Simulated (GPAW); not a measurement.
# Near-edge structure at the Li K edge of SrLi2Ta2O7 (I4/mmm), part 2 of 3

What does one-electron theory with a core hole give for the Li K edge of SrLi2Ta2O7 (I4/mmm)?

GPAW 26.7.0; X-ray absorption from dipole matrix elements to empty bands, plane-wave PAW LDA.

So far. Step 2 (The field without a hole): The mesh shows a gap of 2.00 eV, so the hole is first treated in a charged cell, without the excited electron.

### Step 4. Spectrum with FCH, Li atom 11

The holes are 5.6 Å apart. In GPAW the data set carries the hole's charge, so charge=0 means a charged cell and charge=-1 a neutral one. The excited electron is left out and a uniform background balances the charge. After the field has converged, empty bands are computed with the density fixed and the dipole matrix elements are summed.

The absorber has 4 O at 2.06 Å (4-fold, site symmetry -4m2).

The input, xas.py:

```python
import numpy as np
from ase import Atoms
from ase.parallel import parprint, paropen
from gpaw import GPAW, PW, FermiDirac, Mixer, MixerDif, setup_paths
from gpaw.test import gen
setup_paths.insert(0, '.')
gen('Li', name='fch1s', xcname='LDA', corehole=(1, 0, 1), write_xml=True)
from gpaw.mpi import world
world.barrier()

atoms = Atoms('Ta4Sr2O14Li4',
    cell=[[3.9499, -3.9499, 0],
     [3.9499, 3.9499, 0],
     [-1.97495, 1.97495, 9.1]],
    scaled_positions=[[0.61468, 0, 0.22936],
     [0.11468, 0.5, 0.22936],
     [0.38532, 0, 0.77064],
     [0.88532, 0.5, 0.77064],
     [0, 0, 0],
     [0.5, 0.5, 0],
     [0.5, 0, 0],
     [0, 0.5, 0],
     [0.1486, 0.25, 0.7972],
     [0.6486, 0.75, 0.7972],
     [0.6486, 0.25, 0.7972],
     [0.1486, 0.75, 0.7972],
     [0.3514, 0.25, 0.2028],
     [0.8514, 0.75, 0.2028],
     [0.8514, 0.25, 0.2028],
     [0.3514, 0.75, 0.2028],
     [0.7183, 0, 0.4366],
     [0.2183, 0.5, 0.4366],
     [0.2817, 0, 0.5634],
     [0.7817, 0.5, 0.5634],
     [0.5, 0.25, 0.5],
     [0, 0.75, 0.5],
     [0, 0.25, 0.5],
     [0.5, 0.75, 0.5]],
    pbc=True)
atoms.calc = calc = GPAW(legacy_gpaw=True, mode=PW(500), xc='LDA', setups={20: 'fch1s'},
    kpts={'size': (3, 3, 3), 'gamma': True}, occupations=FermiDirac(0.02),
    charge=0, mixer=Mixer(0.1, 5, 50), maxiter=150,
    convergence={'density': 0.0001}, txt='scf.txt')
energy = atoms.get_potential_energy() + calc.get_reference_energy()
ef = calc.get_fermi_level()
out = dict(energy=energy, fermi=ef, forces=atoms.get_forces().tolist())
parprint(f'all-electron energy {energy:.4f} eV, Fermi level {ef:.4f} eV')
ev = np.array([[calc.get_eigenvalues(k, s) for k in range(len(calc.get_ibz_k_points()))] for s in range(calc.get_number_of_spins())])
out['homo'], out['lumo'], out['counts'] = ev[ev < ef].max(), ev[ev > ef].min(), sorted(set((ev < ef).sum((0, 2)).tolist()))
out['filled'] = (ev[:, 0] < ef).sum(1).tolist()

from ase.units import Ha
from gpaw.xas import dipole_matrix_elements
nb = int(calc.get_number_of_electrons() / 2) + 191
top, nb = nb, nb + 8 + nb // 12
nscf = calc.fixed_density(kpts={'size': (3, 3, 3), 'gamma': True}, nbands=nb,
    convergence={'bands': top, 'eigenstates': 1e-5}, maxiter=60, txt='nscf.txt')
cell = atoms.cell.array
ops = [cell.T @ U.T @ np.linalg.inv(cell.T) for U in nscf.wfs.kd.symmetry.op_scc]
filled = [80]  # bands filled in the ground state, by spin
E = np.arange(-6, 34, 0.1)
fwhm = np.interp(E, [4, 25], [0.9, 3.5])
Y, X, zero, highest = 0, 0, 1e9, 1e9
for spin in range(nscf.get_number_of_spins()):
    wfs = nscf.wfs
    A = dipole_matrix_elements(wfs.setups[20])
    eps = np.zeros((wfs.kd.nibzkpts, nb))
    d = np.zeros((3, A.shape[1], wfs.kd.nibzkpts, nb), complex)
    for kpt in wfs.kpt_u:
        if kpt.s == spin and 20 in kpt.P_ani:
            eps[kpt.k] = kpt.eps_n * Ha
            d[:, :, kpt.k] = (kpt.weight * wfs.nspins / 2) ** 0.5 * np.inner(A, kpt.P_ani[20])
    world.sum(eps)
    world.sum(d)
    T = np.einsum('amkn,bmkn->abkn', d, d.conj()).real
    T = sum(np.einsum('ai,ijkn,bj->abkn', R, T, R) for R in ops) / len(ops)
    empty = np.ones_like(eps, bool) & (np.arange(nb) >= filled[spin])
    zero, highest = min(zero, eps[empty].min()), min(highest, eps[:, top - 1].min())
    lines = [(eps, T, empty)] if spin == 0 else lines + [(eps, T, empty)]
for eps, T, empty in lines:
    f = np.einsum('aakn->akn', T).reshape(3, -1)
    x = eps.ravel() - zero
    w = np.interp(x, E, fwhm) / 2.35482
    g = np.exp(-0.5 * ((E[:, None] - x) / w) ** 2) / (w * (2 * np.pi) ** 0.5)
    Y = Y + (f * empty.ravel()) @ g.T
    X = X + (f * ~empty.ravel()) @ g.T
out.update(E=E.round(2).tolist(), xas=Y.tolist(), xes=X.tolist(), zero=zero, valid=highest - zero, nk=len(eps), nb=nb)
for i in range(0, len(E), 10):
    parprint(f'{E[i]:7.2f}', *(f'{v:10.3e}' for v in Y[:, i]))
import json
with paropen('out.json', 'w') as f:
    json.dump(out, f)
```

Launch:

```sh
$ OMP_NUM_THREADS=1 mpirun -n 4 gpaw python xas.py
```

Numbers of over 12 decimals in the logs are rounded to 6 here.

Log:

```text
Input parameters:
  convergence: {density: 0.0001}
  kpts: {gamma: True,
         size: (3, 3, 3)}
  maxiter: 150
  mixer: {backend: pulay,
          beta: 0.1,
          method: separate,
          nmaxold: 5,
          weight: 50}
  mode: {ecut: 500.0,
         name: pw}
  occupations: {fixmagmom: False,
                name: fermi-dirac,
                width: 0.02}
  setups: {20: fch1s}

Initialize ...

[... PAW data sets ...]

Reference energy: -1897604.507997  # eV

Spin-paired calculation

[... convergence settings ...]
Symmetries present (total): 2
  [... symmetry matrices ...]

27 k-points: 3 x 3 x 3 Monkhorst-Pack grid
10 k-points in the irreducible part of the Brillouin zone
       k-points in crystal coordinates                weights
   0:     0.00000000    0.00000000    0.00000000          1/27
   1:     0.00000000    0.00000000    0.33333333          2/27
   2:     0.00000000    0.33333333    0.00000000          2/27
   3:     0.00000000    0.33333333    0.33333333          4/27
   4:     0.33333333    0.00000000   -0.33333333          2/27
   5:     0.33333333    0.00000000    0.00000000          2/27
   6:     0.33333333    0.00000000    0.33333333          2/27
   7:     0.33333333    0.33333333   -0.33333333          4/27
   8:     0.33333333    0.33333333    0.00000000          4/27
   9:     0.33333333    0.33333333    0.33333333          4/27

Wave functions: Plane wave expansion
  Cutoff energy: 500.000 eV
  Number of coefficients (min, max): 7199, 7231
  Pulay-stress correction: 0.000000 eV/Ang^3 (de/decut=0.000000)
  Using FFTW library
  Wavefunction extrapolation:
    Improved wavefunction reuse through dual PAW basis

Occupation numbers: Fermi-Dirac:
  width: 0.0200  # eV

Eigensolver
   Davidson(niter=2)

Densities:
  Coarse grid: 30*30*50 grid
  Fine grid: 60*60*100 grid
  Total Charge: 1.000000

Density mixing:
  Method: separate
  Backend: pulay
  Linear mixing parameter: 0.1
  old densities: 5
  Width of damping distribution: 1.1
  Damping of long wavelength oscillations: 50

[... Hamiltonian set-up ...]
Number of atoms: 24
Number of atomic orbitals: 134
Number of bands in calculation: 100
Number of valence electrons: 160
Bands to converge: occupied

... initialized

Initializing position-dependent things.

Density initialized from atomic densities
Creating initial wave functions:
  100 bands from LCAO basis set

               O
         O         O
        Ta   O    Ta
               Li
         Li        Li
        O    Li   O

            O Ta
                   O
             O         O
            TaO  O
        Sr        Sr
            O

Atomic positions and initial magnetic moments

Positions:
   0 Ta     1.974950   -1.974950    2.087176    ( 0.0000,  0.0000,  0.0000)
   1 Ta     1.974950    1.974950    2.087176    ( 0.0000,  0.0000,  0.0000)
   2 Ta    -0.000000    0.000000    7.012824    ( 0.0000,  0.0000,  0.0000)
   3 Ta     3.949900   -0.000000    7.012824    ( 0.0000,  0.0000,  0.0000)
   4 Sr     0.000000    0.000000    0.000000    ( 0.0000,  0.0000,  0.0000)
   5 Sr     3.949900    0.000000    0.000000    ( 0.0000,  0.0000,  0.0000)
   6 O      1.974950   -1.974950    0.000000    ( 0.0000,  0.0000,  0.0000)
[...]
21 Li     1.974950    3.949900    4.550000    ( 0.0000,  0.0000,  0.0000)
  22 Li     0.000000    1.974950    4.550000    ( 0.0000,  0.0000,  0.0000)
  23 Li     3.949900    1.974950    4.550000    ( 0.0000,  0.0000,  0.0000)

Unit cell:
           periodic     x           y           z      points  spacing
  1. axis:    yes    3.949900   -3.949900    0.000000    30     0.1780
  2. axis:    yes    3.949900    3.949900    0.000000    30     0.1862
  3. axis:    yes   -1.974950    1.974950    9.100000    50     0.1820

  Lengths:   5.586002   5.586002   9.518973
  Angles:   90.000000 107.062465  90.000000

Effective grid spacing dv^(1/3) = 0.1848

iter:   1  -246.593297
iter:   2  -233.323465   -0.69  -0.91
iter:   3  -220.038872   -0.01  -1.01
iter:   4  -220.260485   -1.18  -1.36
iter:   5  -220.046874   -1.71  -1.42
iter:   6  -220.297183   -1.04  -1.69
iter:   7  -219.841521   -2.43  -1.91
iter:   8  -219.826441   -2.95  -2.27
iter:   9  -219.796964c  -2.98  -2.50
iter:  10  -219.794652c  -3.33  -2.78
iter:  11  -219.794795c  -3.87  -3.08
iter:  12  -219.794276c  -4.64  -3.20
iter:  13  -219.794223c  -5.43  -3.48
iter:  14  -219.794209c  -6.14  -3.63
iter:  15  -219.794190c  -6.59  -3.72
iter:  16  -219.794187c  -6.14  -3.82
iter:  17  -219.794188c  -6.78  -4.13c
iter:  18  -219.794188c  -7.25  -4.30c
iter:  19  -219.794188c  -8.46c -4.54c

Converged after 19 iterations.

Dipole moment: (-0.255626, -0.255626, 0.000000) |e|*Ang

Energy contributions relative to reference atoms: (reference = -1897604.507997)

Kinetic:        +88.506194
Potential:     -130.350045
External:        +0.000000
XC:            -177.525857
Entropy (-ST):   -0.000000
Local:           -0.424480
SIC:             +0.000000
--------------------------
Free energy:   -219.794188
Extrapolated:  -219.794188

Showing only first 2 kpts
 Kpt  Band  Eigenvalues  Occupancy
  0    78      4.80885    2.00000
  0    79      4.82619    2.00000
  0    80      6.79336    0.00000
  0    81      6.90628    0.00000

  1    78      4.81266    2.00000
  1    79      4.82744    2.00000
  1    80      6.79938    0.00000
[...]
Fermi level: 5.49076

Gap: 1.966 eV
Transition (v -> c):
  (s=0, k=1, n=79, [0.00, 0.00, 0.33]) -> (s=0, k=0, n=80, [0.00, 0.00, 0.00])
Direct/indirect transitions are different
Direct gap: 1.967 eV
Transition at: (s=0, k=0, n=79, [0.00, 0.00, 0.00])

Forces in eV/Ang:
  0 Ta    0.00626   -0.37846   -2.57692
  1 Ta   -0.00619    0.37839   -2.57691
  2 Ta   -0.37846    0.00626    2.57692
  3 Ta    0.37839   -0.00619    2.57691
  4 Sr   -0.02627   -0.02627    0.00000
  5 Sr    0.02627    0.02627    0.00000
  6 O     0.04756    0.04756    0.00000
[...]
21 Li    0.00002    0.00002    0.00000
 22 Li   -0.00002   -0.00002    0.00000
 23 Li   -0.00001   -0.00001    0.00000
Scalar-relativistic atomic LDA calculation for Li (Lithium, Z=3)
Core hole in 1s state (1s occupation: 1.0)
300 radial gridpoints.
|------------------------------------------------|
|------------------------------------------------|
[... the atom generator's iteration count ...]

Energy contributions:
-------------------------
Kinetic:       +4.802428
XC:            -0.868730
Potential:     -8.792701
-------------------------
Total:         -4.859003

state      eigenvalue         ekin         rmax
-----------------------------------------------
1s^1.0 :    -3.111117     4.172383        0.342
2s^1.0 :    -0.451969     0.630045        2.146
2p^0.0 :    -0.373048     0.566752        1.896
-----------------------------------------------
(units: Bohr and Hartree)

Generating PAW setup
Kinetic energy of the core from tauc = 4.172937
Cutoffs:
rc(s)=2.000
rc(p)=2.000
rc(d)=2.000
rc(vbar)=1.800
rc(comp)=2.000
rc(nct)=2.000

Kinetic energy of the core states: 4.172383
Charge: 1.0
Core electrons: 1.0
Valence electrons: 1.0
Pseudo-core charge: 0.040575
Shape function alpha=2.500
Pseudo-electron charge 1.068451
state    eigenvalue         norm
--------------------------------
2s(1) :    -0.451969     1.027876
*s    :     0.548031
2p(0) :    -0.373048     0.945113
*p    :     0.626952
*d    :     0.000000
--------------------------------

Diagonalizing with gridspacing h=0.050

state   all-electron     PAW
-------------------------------
2s:      -0.451969    -0.451984
2p:      -0.373048    -0.373160
*d:                   -0.093511
*f:                   -0.020693
-------------------------------
all-electron energy -1897824.3022 eV, Fermi level 5.4908 eV
[...]
31.00  1.256e-03  1.256e-03  6.543e-04
  32.00  1.287e-03  1.287e-03  6.555e-04
  33.00  1.235e-03  1.235e-03  6.545e-04
```

Run time: 4.2 min. Hardware: 4 MPI ranks of Arm Neoverse V2, shared host; peak memory 0.5 GiB.

The Li K spectrum, Li atom 11, full core hole (charged cell) (energy from the lowest empty level; intensity scaled to a mean of 1 over the first 20 eV; polarised curves are means over the symmetry-equivalent atoms):

| E (eV) | isotropic | ε ⊥ c | ε ∥ c |
| --- | --- | --- | --- |
| -2.0 | 0.00 | 0.00 | 0.00 |
| -1.5 | 0.00 | 0.00 | 0.00 |
| -1.0 | 0.00 | 0.00 | 0.00 |
| -0.5 | 0.00 | 0.00 | 0.00 |
| 0.0 | 0.00 | 0.00 | 0.00 |
| 0.5 | 0.00 | 0.01 | 0.00 |
| 1.0 | 0.06 | 0.09 | 0.01 |
| 1.5 | 0.20 | 0.29 | 0.03 |
| 2.0 | 0.30 | 0.38 | 0.15 |
| 2.5 | 0.68 | 0.38 | 1.27 |
| 3.0 | 1.78 | 0.22 | 4.90 |
| 3.5 | 2.54 | 0.22 | 7.17 |
| 4.0 | 1.50 | 0.68 | 3.12 |
| 4.5 | 1.57 | 1.93 | 0.85 |
| 5.0 | 2.68 | 3.26 | 1.50 |
| 5.5 | 2.36 | 2.75 | 1.58 |
| 6.0 | 1.42 | 1.53 | 1.19 |
| 6.5 | 1.55 | 1.66 | 1.32 |
| 7.0 | 1.93 | 2.26 | 1.27 |
| 7.5 | 2.01 | 2.56 | 0.91 |
| 8.0 | 2.08 | 2.81 | 0.62 |
| 8.5 | 1.88 | 2.58 | 0.47 |
| 9.0 | 1.28 | 1.71 | 0.41 |
| 9.5 | 0.79 | 0.97 | 0.42 |
| 10.0 | 0.74 | 0.86 | 0.49 |
| 10.5 | 0.98 | 1.19 | 0.57 |
| 11.0 | 1.27 | 1.60 | 0.61 |
| 11.5 | 1.37 | 1.73 | 0.63 |
| 12.0 | 1.22 | 1.52 | 0.63 |
| 12.5 | 0.96 | 1.14 | 0.60 |
| 13.0 | 0.73 | 0.81 | 0.57 |
| 13.5 | 0.58 | 0.59 | 0.56 |
| 14.0 | 0.48 | 0.45 | 0.55 |
| 14.5 | 0.41 | 0.36 | 0.53 |
| 15.0 | 0.37 | 0.31 | 0.50 |
| 15.5 | 0.36 | 0.30 | 0.47 |
| 16.0 | 0.37 | 0.33 | 0.44 |
| 16.5 | 0.39 | 0.37 | 0.43 |
| 17.0 | 0.42 | 0.40 | 0.46 |
| 17.5 | 0.44 | 0.41 | 0.52 |
| 18.0 | 0.47 | 0.40 | 0.61 |
| 18.5 | 0.49 | 0.38 | 0.69 |
| 19.0 | 0.49 | 0.37 | 0.74 |
| 19.5 | 0.49 | 0.36 | 0.76 |
| 20.0 | 0.48 | 0.35 | 0.76 |
| 20.5 | 0.49 | 0.34 | 0.77 |
| 21.0 | 0.50 | 0.35 | 0.80 |
| 21.5 | 0.52 | 0.36 | 0.84 |
| 22.0 | 0.54 | 0.37 | 0.90 |
| 22.5 | 0.56 | 0.37 | 0.95 |
| 23.0 | 0.58 | 0.37 | 0.99 |
| 23.5 | 0.57 | 0.36 | 1.01 |
| 24.0 | 0.56 | 0.34 | 0.99 |
| 24.5 | 0.53 | 0.33 | 0.93 |
| 25.0 | 0.49 | 0.31 | 0.84 |
| 25.5 | 0.44 | 0.31 | 0.72 |
| 26.0 | 0.40 | 0.30 | 0.59 |
| 26.5 | 0.36 | 0.31 | 0.48 |
| 27.0 | 0.33 | 0.31 | 0.38 |
| 27.5 | 0.32 | 0.32 | 0.31 |
| 28.0 | 0.30 | 0.33 | 0.26 |
| 28.5 | 0.30 | 0.34 | 0.23 |
| 29.0 | 0.30 | 0.35 | 0.21 |
| 29.5 | 0.31 | 0.36 | 0.21 |
| 30.0 | 0.32 | 0.38 | 0.21 |
| 30.5 | 0.33 | 0.39 | 0.21 |
| 31.0 | 0.34 | 0.41 | 0.21 |
| 31.5 | 0.35 | 0.42 | 0.21 |
| 32.0 | 0.35 | 0.42 | 0.21 |

Main maxima below 24 eV (height): 3.4 eV (2.55), 5.2 eV (2.79), 8.0 eV (2.08), 11.4 eV (1.37) and 23.2 eV (0.58). A K edge sees empty p states on the absorber.

The hole costs E(hole) − E(ground) = 50.30 eV, and the lowest empty level of the hole cell on the spectrum's mesh lies at 6.79 eV, which puts the zero at 57.09 eV. One term is added: -3.34 eV, since the hole is spin-paired here and a spin-polarised one costs that much less in the free atom (computed apart). The photon energy is then 53.75 eV. The tabulated edge of the element is 54.7 eV. The functional and the charged cell's background leave an error in such absolute values: in the free atom LDA prices this hole 1.0 eV below PBE (computed apart), and PBE is itself good to a few eV.

### Step 5. Reference energy of the cell

The cell and mesh change for the next run, so it gets a reference energy of its own.

The input, scf.py:

```python
import numpy as np
from ase import Atoms
from ase.parallel import parprint, paropen
from gpaw import GPAW, PW, FermiDirac, Mixer, MixerDif, setup_paths
from gpaw.test import gen
setup_paths.insert(0, '.')
gen('Li', name='nch1s', xcname='LDA', corehole=(1, 0, 0), write_xml=True)
from gpaw.mpi import world
world.barrier()

atoms = Atoms('Ta2SrO7Li2',
    cell=[[0, -3.9499, 0],
     [-3.9499, 0, 0],
     [1.97495, -1.97495, -9.1]],
    scaled_positions=[[0.61468, 0.38532, 0.77064],
     [0.38532, 0.61468, 0.22936],
     [0, 0, 0],
     [0.5, 0.5, 0],
     [0.8986, 0.6014, 0.2028],
     [0.3986, 0.1014, 0.2028],
     [0.1014, 0.3986, 0.7972],
     [0.6014, 0.8986, 0.7972],
     [0.7183, 0.2817, 0.5634],
     [0.2817, 0.7183, 0.4366],
     [0.25, 0.25, 0.5],
     [0.75, 0.75, 0.5]],
    pbc=True)
atoms.calc = calc = GPAW(legacy_gpaw=True, mode=PW(500), xc='LDA', setups={10: 'nch1s'},
    kpts={'size': (4, 4, 4), 'gamma': True}, occupations=FermiDirac(0.02),
    charge=0, mixer=Mixer(0.1, 5, 50), maxiter=150,
    convergence={'density': 0.0001}, txt='scf.txt')
energy = atoms.get_potential_energy() + calc.get_reference_energy()
ef = calc.get_fermi_level()
out = dict(energy=energy, fermi=ef, forces=atoms.get_forces().tolist())
parprint(f'all-electron energy {energy:.4f} eV, Fermi level {ef:.4f} eV')
ev = np.array([[calc.get_eigenvalues(k, s) for k in range(len(calc.get_ibz_k_points()))] for s in range(calc.get_number_of_spins())])
out['homo'], out['lumo'], out['counts'] = ev[ev < ef].max(), ev[ev > ef].min(), sorted(set((ev < ef).sum((0, 2)).tolist()))
out['filled'] = (ev[:, 0] < ef).sum(1).tolist()
import json
with paropen('out.json', 'w') as f:
    json.dump(out, f)
```

Launch:

```sh
$ OMP_NUM_THREADS=1 mpirun -n 4 gpaw python scf.py
```

Log:

```text
Input parameters:
  convergence: {density: 0.0001}
  kpts: {gamma: True,
         size: (4, 4, 4)}
  maxiter: 150
  mixer: {backend: pulay,
          beta: 0.1,
          method: separate,
          nmaxold: 5,
          weight: 50}
  mode: {ecut: 500.0,
         name: pw}
  occupations: {fixmagmom: False,
                name: fermi-dirac,
                width: 0.02}
  setups: {10: nch1s}

Initialize ...

[...]
warnings.warn(
<dir> UserWarning: Using symmetrized grid: (50,50,50).

  warnings.warn('Using symmetrized grid: ({},{},{}).\n'.format(*N_c))
<dir> UserWarning: Using symmetrized grid: (50,50,50).

  warnings.warn('Using symmetrized grid: ({},{},{}).\n'.format(*N_c))
<dir> UserWarning: Using symmetrized grid: (50,50,50).

  warnings.warn('Using symmetrized grid: ({},{},{}).\n'.format(*N_c))
all-electron energy -948937.3271 eV, Fermi level 5.3412 eV
[key lines of the parts left out:]
Converged after 18 iterations.
Dipole moment: (-0.000759, -0.000759, -0.000000) |e|*Ang
Free energy:   -101.378792
Fermi level: 5.34120
```

Run time: 76 s. Hardware: 4 MPI ranks; peak memory 0.43 GiB; 5 min of CPU time.

[end of part 2 of 3]

[Banner, clock and machine lines of the logs are left out without a mark of their own.]

[Logs are printed without paths, hosts, clocks, repeated set-up lines and the standing remarks that a program may print on its own settings, such as how far it seeks lower states.]

[Hosts, paths, dates, database ids (printed as entryN), source tags and the programs' standing remarks are cut or masked in the printed files.]

[Lists of maxima count a maximum above −3 eV only where it reaches 4 % of the highest in the window and stands out from its surroundings by 2 % of it (1.5 % where it reaches 55 %); shoulders and weaker maxima are passed over, and of the rest the first, up to two pre-edge ones and the few strongest are named.]
